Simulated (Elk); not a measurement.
Planning a run of Elk 11.2.3 (patched build) on CsCdF3 (Pm-3m). The input:

```
tasks
  320

xctype
  3

rgkmax
  8.5

gmaxvr
  18.0

lmaxapw
  10

lmaxo
  8

nxlo
  2

lorbcnd
  .true.

autolinengy
  .true.

tshift
  .false.

ngridk
  4 4 4

vkloff
  0.05 0.15 0.25

nempty
  10

swidth
  0.00551

scissor
  0.12635

gmaxrf
  1.5

wplot
  332 100 0
  0.0 0.6100

optcomp
  1 1
  2 2
  3 3

fxctype
  210

sppath
  './'

avec
  8.4788433582 0.0000000000 0.0000000000
  0.0000000000 8.4788433582 0.0000000000
  0.0000000000 0.0000000000 8.4788433582

atoms
  3
  'Cs.in'
  1
  0.0000000000 0.0000000000 0.0000000000
  'Cd.in'
  1
  0.5000000000 0.5000000000 0.5000000000
  'F.in'
  3
  0.0000000000 0.5000000000 0.5000000000
  0.5000000000 0.0000000000 0.5000000000
  0.5000000000 0.5000000000 0.0000000000
```

```sh
OMP_NUM_THREADS=4 elk > log
```

How long will it take on 4 threads of Arm Neoverse V1, shared host, and how much memory?

It took 77 s; on shared hardware allow 38 s to 2.6 min. Peak host memory was 0.37 GiB.

[Paths, hosts, dates, memory and timing lines, banners, echoed tables and standing remarks are left out of the program output.]

[Logs are printed without paths, hosts, clocks, repeated set-up lines and the standing remarks that a program may print on its own settings, such as how far it seeks lower states.]

[Runs of the session that timed out or met a known fault of the program may be left out.]

[Hosts, paths, dates, database ids (printed as entryN), source tags and the programs' standing remarks are cut or masked in the printed files.]
